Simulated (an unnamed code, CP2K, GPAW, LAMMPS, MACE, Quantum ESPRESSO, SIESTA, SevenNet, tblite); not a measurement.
# Running liquid N-methylformamide at 298 K (108 atoms) with tblite

Wanted: tblite inputs and outputs for liquid N-methylformamide at 298 K (108 atoms), checked against a plane-wave reference.

Method: the method is named at each step, in tblite 0.8.0.

## 1. The starting structure

The cell holds 108 atoms: 24 C, 12 N, 12 O and 60 H. Its edges and angles: a = 10.550 Å, b = 10.550 Å, c = 10.550 Å, α = 90.0°, β = 90.0°, γ = 90.0°. 12 N-methylformamide placed at random, at 1 g/cm³; overlaps pushed apart, then 10 ps at 398 K with MMFF94 bonds, angles, torsions, charges and radii (Halgren, J. Comput. Chem. 17, 490 (1996)) in harmonic and 12-6 forms. Snapshot after 20 ps at 298 K and fixed volume.

The yardstick, on the same geometry:

```
method                                           : Kohn-Sham DFT, PBE, PAW, plane waves (unnamed code); cutoff 420 eV, Γ point, fermi-dirac smearing of 0.05 eV; PAW set soft_2
r.m.s. force component                           : 0.9321 eV/Å
longest force                                    : 3.73 eV/Å
pressure                                         : 2.363 GPa
gap (highest filled to lowest empty level) : 4.049 eV
SCF cycles                                       : 11
time                                             : 12 s on 4 threads of Arm Neoverse V1, shared host
CPU time                                         : 47 s
```

## 2. GFN2-xTB

Method: GFN2-xTB tight binding, diagonalisation.

File run.py:

```python
import numpy as np
from ase.io import read
from tblite.ase import TBLite

atoms = read("structure.xyz")
atoms.calc = TBLite(method="GFN2-xTB", electronic_temperature=580, accuracy=1.0, max_iterations=250, mixer_damping=0.4, verbosity=1)
energy = atoms.get_potential_energy()
forces = atoms.get_forces()
print(f"energy {energy:.6f} eV")
print("forces (eV/A)")
for i, (a, f) in enumerate(zip(atoms, forces)):
    print(f"{i:4d} {a.symbol:2s} {f[0]:10.5f} {f[1]:10.5f} {f[2]:10.5f}")
stress = -atoms.get_stress(voigt=False) * 160.21766
print("stress (GPa, compression positive)")
for row in stress:
    print(" ".join(f"{x:10.4f}" for x in row))
print("charges (e)")
print(np.array2string(atoms.get_charges(), precision=4, suppress_small=True, max_line_width=110, threshold=100000))
```

File structure.xyz:

```xyz
108
Lattice="10.55022 0.00000 0.00000 0.00000 10.55022 0.00000 0.00000 0.00000 10.55022" Properties=species:S:1:pos:R:3 pbc="T T T"
C 4.46696 10.45464 2.75635
N 3.07075 10.25882 2.70138
C 2.21776 0.46927 3.45910
O 2.54303 1.31350 4.29658
H 4.89256 10.16978 1.78404
H 4.62427 0.99911 2.92410
H 4.86513 9.88819 3.60775
H 2.67976 9.67392 1.98312
H 1.15441 0.23379 3.23660
C 0.94773 5.73510 8.87041
N 0.38973 6.29943 10.13285
C 9.66991 6.80996 10.10743
O 9.03194 6.84467 9.05072
H 0.35280 5.91688 7.98504
H 1.95095 6.09940 8.66173
H 0.91449 4.68746 9.05378
H 1.01324 6.42772 0.43298
H 9.37535 7.27459 0.51316
C 6.59684 3.06568 2.13716
N 7.49762 4.14413 1.95401
C 8.43733 4.32538 2.97717
O 8.81798 3.47904 3.75799
H 7.05525 2.19455 2.53786
H 5.84134 3.38778 2.90521
H 6.07608 2.77576 1.18764
H 7.32586 4.98108 1.37912
H 8.98784 5.24947 2.77450
C 2.87388 2.40007 7.08700
N 3.87794 2.83178 6.04728
C 4.74844 3.87773 6.32222
O 4.97464 4.32686 7.42261
H 1.90326 2.73208 6.63092
H 2.98033 1.29947 7.14915
H 3.08256 2.85795 8.07324
H 3.71410 2.57446 5.09101
H 5.28840 4.16048 5.43663
C 4.10235 5.05334 0.59155
N 4.89551 5.25781 9.96542
C 5.94167 6.07207 10.05942
O 6.51339 6.38911 0.56117
H 4.33656 5.84514 1.37438
H 3.06494 5.17003 0.30902
H 4.40282 4.05181 0.95838
H 4.65518 4.89572 8.99754
H 6.37814 6.21788 9.10505
C 1.13035 3.26403 1.54170
N 1.62252 3.78690 2.77914
C 1.62864 5.07487 3.17678
O 1.46310 6.05994 2.43752
H 0.32347 2.47571 1.75134
H 0.81110 4.13569 0.96134
H 1.84207 2.79855 0.93391
H 1.99283 3.07971 3.39675
H 1.82202 5.22088 4.23845
C 7.59901 6.94067 4.95206
N 6.91061 7.48158 3.84492
[... 48 atom lines left out ...]
H 0.60822 0.35217 8.18739
H 2.10414 0.10413 9.17310
H 9.85855 0.70402 10.07557
H 9.96743 10.21557 1.46142
```

Started as:

```console
$ OMP_NUM_THREADS=1 python run.py > output.txt
```

The program printed:

```text
------------------------------------------------------------
  cycle        total energy    energy error   density error
------------------------------------------------------------
      1     -164.2744360595  -1.6610192E+02   2.1170341E-01
      2     -165.6420468210  -1.3676108E+00   7.8086726E-02
      3     -165.7462193938  -1.0417257E-01   5.1088044E-02
      4     -165.7922668852  -4.6047491E-02   1.4785831E-02
      5     -165.7933030398  -1.0361546E-03   5.9914602E-03
      6     -165.7938166494  -5.1360959E-04   2.1321405E-03
      7     -165.7939919199  -1.7527053E-04   7.8945443E-04
      8     -165.7939933452  -1.4252712E-06   3.0203651E-04
      9     -165.7939971326  -3.7874549E-06   7.1194842E-05
     10     -165.7939971543  -2.1704466E-08   3.2100593E-05
     11     -165.7939971801  -2.5774966E-08   9.2701668E-06
------------------------------------------------------------
energy -4511.484458 eV
forces (eV/A)
   0 C     0.65323    0.83105   -0.02915
   1 N    -2.10693    1.38178    1.29373
   2 C     0.68053   -0.70022   -0.53253
   3 O    -0.17200   -0.71718   -1.19081
   4 H     0.19785   -0.02245    0.54316
   5 H     0.31691   -0.68965   -0.00284
   6 H     0.41278    0.10031   -0.33172
   7 H    -0.39658   -0.27540   -0.10321
   8 H     0.43796    0.13143    0.10426
   9 C    -0.04524    0.49165    1.25917
  10 N    -0.32495    0.78208   -0.07945
  11 C     1.40834    0.12501   -1.18591
  12 O     0.14113   -0.09563    1.40239
  13 H    -0.40466    0.52285    0.21353
  14 H     0.07200   -0.01570    0.28132
  15 H     0.49409   -1.15340   -0.24675
  16 H    -0.97681   -0.22553   -1.16504
  17 H    -0.19226   -0.25290   -0.30460
  18 C    -2.17825    0.43725   -0.40897
  19 N     2.35228    0.65274    1.92170
  20 C    -0.34046   -0.72475   -2.43863
  21 O    -0.59291    0.35968    0.09013
  22 H     0.82966   -0.60533    0.20853
  23 H     0.01578   -0.35760   -0.60826
[...]
100 N     1.96862   -1.04677    0.47003
 101 C    -0.77157    1.93403   -0.69764
 102 O     1.17567   -1.23549   -0.07447
 103 H     0.43798   -0.72660   -0.56372
 104 H     0.71094   -0.70463    0.61351
 105 H    -0.65838    0.00003    0.59613
 106 H    -0.24578    0.46511   -0.42868
 107 H    -0.68868   -0.11074    0.40438
stress (GPa, compression positive)
   -0.5425    -0.2689    -0.2455
   -0.2689    -1.5275     0.2446
   -0.2455     0.2446    -1.1266
charges (e)
[-0.0158 -0.1709  0.2509 -0.4534  0.0577  0.0491  0.0496  0.225   0.0166 -0.0259 -0.1809  0.2551 -0.4451
  0.0699  0.0539  0.0447  0.2151  0.0296  0.0002 -0.1908  0.2529 -0.4225  0.0638  0.0239  0.0342  0.2116
 -0.0023 -0.0264 -0.1899  0.2608 -0.4291  0.0571  0.0731  0.0589  0.2088  0.0109 -0.0212 -0.1837  0.2569
 -0.4773  0.0759  0.0512  0.0389  0.2231  0.0262 -0.024  -0.1524  0.2603 -0.4431  0.0468  0.0679  0.0455
  0.1886  0.0105 -0.015  -0.1692  0.2552 -0.4357  0.0623  0.0522  0.0432  0.1957  0.0338 -0.0227 -0.1938
  0.2531 -0.4479  0.0493  0.0691  0.0554  0.2148  0.0033 -0.014  -0.1787  0.25   -0.4573  0.0614  0.0453
  0.0672  0.2008  0.0254 -0.0183 -0.1893  0.2551 -0.4401  0.0634  0.0453  0.0342  0.1998  0.0194 -0.0222
 -0.1677  0.2504 -0.462   0.0671  0.0532  0.0491  0.2313  0.0129 -0.0255 -0.1909  0.2636 -0.4368  0.0726
  0.0577  0.0519  0.2059  0.0062]
```

Banners, paths, timers and routine set-up lines are dropped from the logs unmarked, and long logs keep their key lines alone; longer cuts are marked.

Against the reference:

| Item | Value |
| --- | --- |
| r.m.s. force component | 0.8492 eV/Å |
| r.m.s. difference of force components | 422.6 meV/Å |
| longest difference of force vectors | 1720 meV/Å |
| force difference over r.m.s. force | 45.34 % |
| slope of forces against the reference's | 0.8122 |
| correlation of force components | 0.8915 |
| pressure | -1.065 GPa |
| pressure difference | -3.428 GPa |

Length of the force difference by element (eV/Å):

```csv
element,atoms,mean,most
C,24,0.70,1.5
H,60,0.27,0.53
N,12,0.53,0.91
O,12,1.6,1.7
```

The surroundings of N20, one of the 12 N atoms, nearest first, numbered as they follow in the input and with coordinates relative to it.

```csv
atom,x,y,z,distance (Å),bonds,Mulliken charge (e),Fx,Fy,Fz (eV/Å)
N20,0.00,0.00,0.00,0.00,3,-0.19,2.35,0.65,1.92
H26,-0.17,0.84,-0.57,1.03,1,0.21,-0.54,-0.45,0.26
C21,0.94,0.18,1.02,1.40,3,0.25,-0.34,-0.72,-2.44
C19,-0.90,-1.08,0.18,1.42,4,0.00,-2.18,0.44,-0.41
H27,1.49,1.11,0.82,2.03,1,0.00,0.09,0.35,0.32
H24,-1.66,-0.76,0.95,2.05,1,0.02,0.02,-0.36,-0.61
H23,-0.44,-1.95,0.58,2.08,1,0.06,0.83,-0.61,0.21
H25,-1.42,-1.37,-0.77,2.12,1,0.03,0.47,0.34,0.71
O22,1.32,-0.67,1.80,2.33,1,-0.42,-0.59,0.36,0.09
```

Atoms are counted from 1 here, from 0 in the log.

Forces lie 45 % from the reference's.

## 3. GFN1-xTB

Method: GFN1-xTB tight binding, diagonalisation.

Changes to run.py since step 2:

```diff
@@ -5,3 +5,3 @@
 atoms = read("structure.xyz")
-atoms.calc = TBLite(method="GFN2-xTB", electronic_temperature=580, accuracy=1.0, max_iterations=250, mixer_damping=0.4, verbosity=1)
+atoms.calc = TBLite(method="GFN1-xTB", electronic_temperature=580, accuracy=1.0, max_iterations=250, mixer_damping=0.4, verbosity=1)
 energy = atoms.get_potential_energy()
```

structure.xyz is that of step 2.

The program printed:

```text
------------------------------------------------------------
  cycle        total energy    energy error   density error
------------------------------------------------------------
      1     -175.4375261766  -1.7709610E+02   6.1857614E-01
      2     -177.8197292984  -2.3822031E+00   3.2584776E-01
      3     -177.8757307436  -5.6001445E-02   1.4549463E-01
[... lines left out ...]
stress (GPa, compression positive)
   -0.0250    -0.2811    -0.0151
   -0.2811    -1.0646     0.2520
   -0.0151     0.2520    -0.5351
charges (e)
[ 0.0684 -0.3357  0.4525 -0.5792  0.0442  0.0342  0.0343  0.2699  0.0265  0.0555 -0.3364  0.4525 -0.5756
  0.0527  0.042   0.025   0.2554  0.0431  0.0792 -0.357   0.4476 -0.5601  0.0452  0.0224  0.0271  0.2607
  0.0149  0.0687 -0.3515  0.4613 -0.5626  0.0401  0.0499  0.0363  0.2529  0.0214  0.0661 -0.346   0.4579
 -0.5991  0.0635  0.0293  0.0204  0.2642  0.0296  0.063  -0.3245  0.459  -0.5677  0.0388  0.048   0.0293
  0.2387  0.0244  0.0657 -0.3388  0.4572 -0.5714  0.0471  0.0398  0.0346  0.24    0.04    0.0646 -0.3515
  0.4487 -0.5741  0.0346  0.0504  0.0377  0.2631  0.0167  0.076  -0.3481  0.447  -0.5779  0.0394  0.0341
  0.0485  0.2467  0.0291  0.0655 -0.3556  0.4571 -0.5657  0.0474  0.0376  0.0207  0.2435  0.0259  0.0684
 -0.3259  0.4458 -0.5897  0.0434  0.0405  0.0331  0.271   0.0221  0.0663 -0.3582  0.4616 -0.5692  0.0604
  0.0364  0.0337  0.2505  0.0135]
```

Against the reference:

```yaml
r_m_s_force_component: 0.8626 eV/Å
r_m_s_difference_of_force_components: 309.3 meV/Å
longest_difference_of_force_vectors: 1139 meV/Å
force_difference_over_r_m_s_force: 33.18 %
slope_of_forces_against_the_reference_s: 0.8731
correlation_of_force_components: 0.9435
pressure: -0.5416 GPa
pressure_difference: -2.904 GPa
```

Against the first run (45 %), the force difference from the reference is 33 %.

## 4. The ladder

Differences are against the plane-wave reference, forces as r.m.s. over components; share is that over the reference's r.m.s. force, slope the least-squares factor from reference forces to these. Total energies of different programs have different zeros and aren't compared.

```csv
run,"Δ force, r.m.s. (meV/Å)",share (%),slope,Δ pressure (GPa),cores,CPU time,memory (GiB)
reference,-,-,-,-,4,47 s,1.2
tblite GFN2-xTB,423,45.3,0.812,-3.43,1,-,-
tblite GFN1-xTB,309,33.2,0.873,-2.90,1,-,-
```

CPU time is summed over cores on a shared host, where runs went side by side, so it is rough. Memory under MPI is the largest rank's times the ranks.

Mean charges by element (e), by run and scheme:

```csv
run,scheme,C,N,O,H
reference,Löwdin,-0.02,-0.27,-0.45,+0.22
tblite GFN2-xTB,Mulliken,+0.12,-0.18,-0.45,+0.08
tblite GFN1-xTB,Mulliken,+0.26,-0.34,-0.57,+0.08
```

The reference's Löwdin charges lack the electrons that the projection spills, 0.037 e an atom on average.

## 5. Results

```json
{
  "nearest in forces": "tblite GFN1-xTB, 33 %"
}
```

What this shows: Tight binding differs by 33 % (tblite GFN1-xTB) to 45 % (tblite GFN2-xTB); it is another model, with fitted parameters of its own, and the xTB methods hold dispersion. Of the electronic-structure runs, tblite GFN1-xTB comes nearest, at 33 %; its pressure misses by -2.9 GPa. Charges hang on model, scheme and program or settings: among these rows the mean for C runs from -0.02 to +0.26 e. Periodic xTB results under one method name differ between programs and library versions. The network of contacts between molecules at the start is that of the classical potential that made the cell, and needn't be the one that DFT or experiment would give. The reference's PBE has no dispersion term, which matters for the binding between molecules or layers. The density was typed from a rule of thumb and may lie off the real one at this temperature. The electronic-structure runs sample only Γ, in a cell whose shortest periodic width is 11 Å.

[Also dropped from logs without a mark: logging warnings of Python, and SIESTA's first energy breakdown and zero terms.]

[Logs are printed without paths, hosts, clocks, repeated set-up lines and the standing remarks that a program may print on its own settings, such as how far it seeks lower states.]

[Hosts, paths, dates, database ids (printed as entryN), source tags and the programs' standing remarks are cut or masked in the printed files.]

[The MMFF94 radii named for the starting cell were scaled by 0.96; in molecules described by MMFF94, hydrogen bound to N, O or S took a small fixed 12-6 site in their place.]

[This study's Quantum ESPRESSO runs used version 7.5.]
